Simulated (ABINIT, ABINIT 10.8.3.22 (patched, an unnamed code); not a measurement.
# BaTe (Fm-3m): G0W0 with ABINIT, start to end

How does a plane-wave GW calculation on BaTe (Fm-3m) run from the first input to the gap?

Program: ABINIT 10.8.3.22 (patched build). Level of theory: PBE and many-body steps on it, plane waves. Results are calculated unless marked as measured.

The database entry behind the starting cell differs from later determinations by our own check (about 0.2 % short), so it need not match the best structure at ambient conditions.

### Step 1. The structure

Symmetry: Fm-3m, No. 225, cubic system. The conventional cell has a = 6.986 Å, b = 6.986 Å, c = 6.986 Å, α = 90.00°, β = 90.00°, γ = 90.00°. Nearest to Ba lie 6 Te at 3.49 Å. Te has 6 Ba at 3.49 Å nearest. Farther neighbours and most contacts between anions are not listed.

The cell and positions come from the Crystallography Open Database and are kept as given unless a step says otherwise. Spin-orbit coupling is left out unless a step names it.

### Step 2. Ground state

This step: ABINIT 10.8.3.22 (patched build); DFT, PBE, plane waves, norm-conserving pseudopotentials.

The ground-state density comes first.

run.abi reads:

```
acell 3*1.0 Angstrom
rprim 
  -0.000000000000 3.493000000000 3.493000000000
  3.493000000000 -0.000000000000 3.493000000000
  3.493000000000 3.493000000000 -0.000000000000
ntypat 2
znucl 56 52
natom 2
typat 1 2
xred 
  0.000000000000 0.000000000000 0.000000000000
  0.500000000000 0.500000000000 0.500000000000
pp_dirpath "pseudos"
pseudos "Ba.upf, Te.upf"
ecut 34
ngkpt 6 6 6
nshiftk 1
shiftk 0 0 0
kptopt 1
chksymbreak 0
nband 18
occopt 1
tolvrs 1e-10
nstep 60
prtwf 0
optforces 0
optstress 0
indata_prefix "in"
outdata_prefix "out"
tmpdata_prefix "tmp"
```

The run is started by

```bash
> abinit run.abi > log
```

Numbers of over 12 decimals in the logs are rounded to 6 here.

What it wrote:

```text
.Version 10.8.3.22 of ABINIT. v10.8.2 released Aug 2026.

 Symmetries : space group Fm -3 m (#225); Bravais cF (face-center cubic)
================================================================================
 Values of the parameters that define the memory need of the present run
     intxc =       0    ionmov =       0      iscf =       7    lmnmax =       6
     lnmax =       6     mgfft =      50  mpssoang =       3    mqgrid =    3001
     natom =       2  nloc_mem =       1    nspden =       1   nspinor =       1
    nsppol =       1      nsym =      48    n1xccc =    2501    ntypat =       2
    occopt =       1   xclevel =       2
-    mband =          18        mffmem =           1         mkmem =          16
       mpw =        5472          nfft =      125000          nkpt =          16
================================================================================
  Rough estimation (10% accuracy) of disk space for files :
================================================================================

--------------------------------------------------------------------------------
------------- Echo of variables that govern the present computation ------------
--------------------------------------------------------------------------------
 -outvars: echo values of preprocessed input variables --------
            acell      1.8897261259E+00  1.8897261259E+00  1.8897261259E+00 Bohr

      chksymbreak           0
             ecut      3.40000000E+01 Hartree
-          fftalg         112

              ixc     -101130
              kpt      0.00000000E+00  0.00000000E+00  0.00000000E+00
                       1.66666667E-01  0.00000000E+00  0.00000000E+00
                       3.33333333E-01  0.00000000E+00  0.00000000E+00
                       5.00000000E-01  0.00000000E+00  0.00000000E+00
                       1.66666667E-01  1.66666667E-01  0.00000000E+00
                       3.33333333E-01  1.66666667E-01  0.00000000E+00
                       5.00000000E-01  1.66666667E-01  0.00000000E+00
                      -3.33333333E-01  1.66666667E-01  0.00000000E+00
                      -1.66666667E-01  1.66666667E-01  0.00000000E+00
   [... 5 further rows ...]
                      -3.33333333E-01  3.33333333E-01  1.66666667E-01
                      -3.33333333E-01  5.00000000E-01  1.66666667E-01
         kptrlatt        6    0    0      0    6    0      0    0    6
          kptrlen      5.60097586E+01
P           mkmem          16
            natom           2
            nband          18
            ngfft          50      50      50
             nkpt          16
            nstep          60
             nsym          48
           ntypat           2
              occ      2.000000  2.000000  2.000000  2.000000  2.000000  2.000000
                       2.000000  2.000000  2.000000  2.000000  2.000000  2.000000
                       2.000000  0.000000  0.000000  0.000000  0.000000  0.000000
        optforces           0
        optstress           0
            prtwf           0
            rprim     -0.0000000000E+00  3.4930000000E+00  3.4930000000E+00
[...]
spgroup         225

           tolvrs      1.00000000E-10

             xred      0.0000000000E+00  0.0000000000E+00  0.0000000000E+00
[...]
znucl       56.00000   52.00000

================================================================================

 chkinp: Checking input parameters for consistency.

================================================================================
== DATASET  1 ==================================================================
-   mpi_nproc: 1, omp_nthreads: -1 (-1 if OMP is not activated)

--- !DatasetInfo
iteration_state: {dtset: 1, }
dimensions: {natom: 2, nkpt: 16, mband: 18, nsppol: 1, nspinor: 1, nspden: 1, mpw: 5472, }
cutoff_energies: {ecut:  34.0, pawecutdg:  -1.0, }
electrons: {nelect:   2.60000000E+01, charge:   0.00000000E+00, occopt:   1.00000000E+00, tsmear:   1.00000000E-02, }

 Real(R)+Recip(G) space primitive vectors, cartesian coordinates (Bohr,Bohr^-1):
 R(1)=  0.0000000  6.6008134  6.6008134  G(1)= -0.0757482  0.0757482  0.0757482
 R(2)=  6.6008134  0.0000000  6.6008134  G(2)=  0.0757482 -0.0757482  0.0757482
 R(3)=  6.6008134  6.6008134  0.0000000  G(3)=  0.0757482  0.0757482 -0.0757482
 Unit cell volume ucvol=  5.7520461E+02 bohr^3
 Angles (23,13,12)=  6.00000000E+01  6.00000000E+01  6.00000000E+01 degrees

 getcut: wavevector=  0.0000  0.0000  0.0000  ngfft=  50  50  50
         ecut(hartree)=     34.000   => boxcut(ratio)=   2.04139

--- Pseudopotential description ------------------------------------------------
- Ba Generated using ONCVPSP code by D. R. Hamann
- 56.00000  10.00000  171031                  znucl, zion, pspdat
12 -101130 2 -1 1958                          pspcod,pspxc,lmax,lloc,mmax
     nproj     2     2     2
  pspatm : epsatm=   26.75150155
         --- l  ekb(1:nproj) -->
[...]
pspatm: atomic psp has been read  and splines computed

- Te Generated using ONCVPSP code by D. R. Hamann
- 52.00000  16.00000  171031                  znucl, zion, pspdat
12 -101130 2 -1 1294                          pspcod,pspxc,lmax,lloc,mmax
     nproj     2     2     2
  pspatm : epsatm=   36.72599971
         --- l  ekb(1:nproj) -->
[...]
2   -5.988876   -1.858037
 pspatm: atomic psp has been read  and splines computed

   1.65041503E+03                                ecore*ucvol(ha*bohr**3)
--------------------------------------------------------------------------------

_setup2: Arith. and geom. avg. npw (full set) are    5446.310    5446.290

================================================================================

--- !BeginCycle
iteration_state: {dtset: 1, }
solver: {iscf: 7, nstep: 60, nline: 4, wfoptalg: 0, }
tolerances: {tolvrs: 1.00E-10, }

     iter   Etot(hartree)      deltaE(h)  residm     vres2
 ETOT  1  -132.97087264601    -1.330E+02 7.072E-01 5.501E+01
 ETOT  2  -133.08011765568    -1.092E-01 4.612E-03 3.914E+00
 ETOT  3  -133.08074402049    -6.264E-04 4.255E-04 1.136E-01
 ETOT  4  -133.08074975497    -5.734E-06 4.372E-04 1.364E-02
 ETOT  5  -133.08075025555    -5.006E-07 3.298E-04 1.105E-03
 ETOT  6  -133.08075030387    -4.832E-08 2.112E-04 3.496E-05
 ETOT  7  -133.08075030570    -1.837E-09 2.023E-04 5.820E-07
 ETOT  8  -133.08075030581    -1.115E-10 1.169E-04 2.521E-08
 ETOT  9  -133.08075030581     1.762E-12 1.058E-04 2.196E-10
 ETOT 10  -133.08075030581     4.036E-12 5.779E-05 2.127E-12

 At SCF step   10       vres2   =  2.13E-12 < tolvrs=  1.00E-10 =>converged.

--- !ResultsGS
iteration_state: {dtset: 1, }
comment   : Summary of ground state results
lattice_vectors:
- [ -0.0000000,   6.6008134,   6.6008134, ]
- [  6.6008134,  -0.0000000,   6.6008134, ]
- [  6.6008134,   6.6008134,  -0.0000000, ]
lattice_lengths: [   9.33496,    9.33496,    9.33496, ]
lattice_angles: [ 60.000,  60.000,  60.000, ] # degrees, (23, 13, 12)
lattice_volume:   5.7520461E+02
convergence: {deltae:  4.036E-12, res2:  2.127E-12, residm:  5.779E-05, diffor:  0.000E+00, }
etotal    :  -1.33080750E+02
entropy   :   0.00000000E+00
fermie    :   1.33616166E-01
cartesian_stress_tensor: null
pressure_GPa: null
xred      :
- [  0.0000E+00,   0.0000E+00,   0.0000E+00, Ba]
- [  5.0000E-01,   5.0000E-01,   5.0000E-01, Te]
cartesian_forces: null
force_length_stats: {min: null, max: null, mean: null, }

 Integrated electronic density in atomic spheres:
 ------------------------------------------------
 Atom  Sphere_radius  Integrated_density
    1        2.00000          5.18771029
    2        2.00000         11.93049629
================================================================================

 ----iterations are completed or convergence reached----

 Mean square residual over all n,k,spin=   24.467E-08; max=  57.793E-06
 reduced coordinates (array xred) for    2 atoms
       0.000000000000      0.000000000000      0.000000000000
       0.500000000000      0.500000000000      0.500000000000
 rms dE/dt=  0.0000E+00; max dE/dt=  0.0000E+00; dE/dt below (all hartree)
    1       0.000000000000      0.000000000000      0.000000000000
    2       0.000000000000      0.000000000000      0.000000000000

 cartesian coordinates (angstrom) at end:
    1      0.000000     0.000000     0.000000
    2      3.493000     3.493000     3.493000
 length scales=  1.889726125908  1.889726125908  1.889726125908 bohr
              =  1.000000000000  1.000000000000  1.000000000000 angstroms
 prteigrs : about to open file out_EIG
 Fermi (or HOMO) energy (hartree) =   0.13362   Average Vxc (hartree)=  -0.31650
 Eigenvalues (hartree) for nkpt=  16  k points:
 kpt#   1, nband= 18, wtk=  0.00463, kpt=  0.0000  0.0000  0.0000 (reduced coord)
  -1.15237   -1.15237   -1.15202   -1.15202   -1.15202   -0.85830   -0.31210   -0.31210
  -0.31210   -0.21706    0.13362    0.13362    0.13362    0.24209    0.24232    0.24232
   0.24232    0.26525
 prteigrs : prtvol=0 or 1, do not print more k-points.

--- !EnergyTerms
iteration_state     : {dtset: 1, }
comment             : Components of total free energy in Hartree
kinetic             :  6.34345605591481E+01
hartree             :  3.49334269129719E+01
xc                  : -3.13434057337857E+01
Ewald energy        : -7.50258079633520E+01
psp_core            :  2.86926602702959E+00
local_psp           : -1.01971350045415E+02
non_local_psp       : -2.59774400624060E+01
total_energy        : -1.33080750305809E+02
total_energy_eV     : -3.62131169847632E+03
band_energy         : -1.49672873647019E+01

== END DATASET(S) ==============================================================
================================================================================

 -outvars: echo values of variables after computation  --------
           etotal     -1.3308075031E+02
            nband          18
             nkpt          16
          spgroup         225
 [... the other variables as echoed above ...]

 Calculation completed.
```

Run time: 42 s. Hardware: 1 MPI rank of Arm Neoverse V2, shared host; peak memory 0.11 GiB.

This step gave:

```yaml
total_energy: -3621.3117 eV
gap: 1.541 eV
k_of_the_valence_top: 0, 0, 0
k_of_the_conduction_bottom: 0.5, 0.5, 0
least_direct_gap: 1.914 eV
```

The gap is indirect, with the least direct gap 0.37 eV higher.

[end of part 1 of 3]

[Paths, hosts, dates, memory and timing lines, banners, echoed tables and standing remarks are left out of the program output.]

[Logs are printed without paths, hosts, clocks, repeated set-up lines and the standing remarks that a program may print on its own settings, such as how far it seeks lower states.]

[Runs of the session that timed out or met a known fault of the program may be left out.]

[Hosts, paths, dates, database ids (printed as entryN), source tags and the programs' standing remarks are cut or masked in the printed files.]

[G0W0 gaps are taken among the corrected bands and points alone; a level outside them can change the order at an edge.]

[Where the unnamed code stands beside ABINIT at settings called matched, ABINIT's density can come from a denser mesh and the files from another edition; pairs whose starting gaps differed by over 0.03 eV were left out, so agreement reads better than it is.]
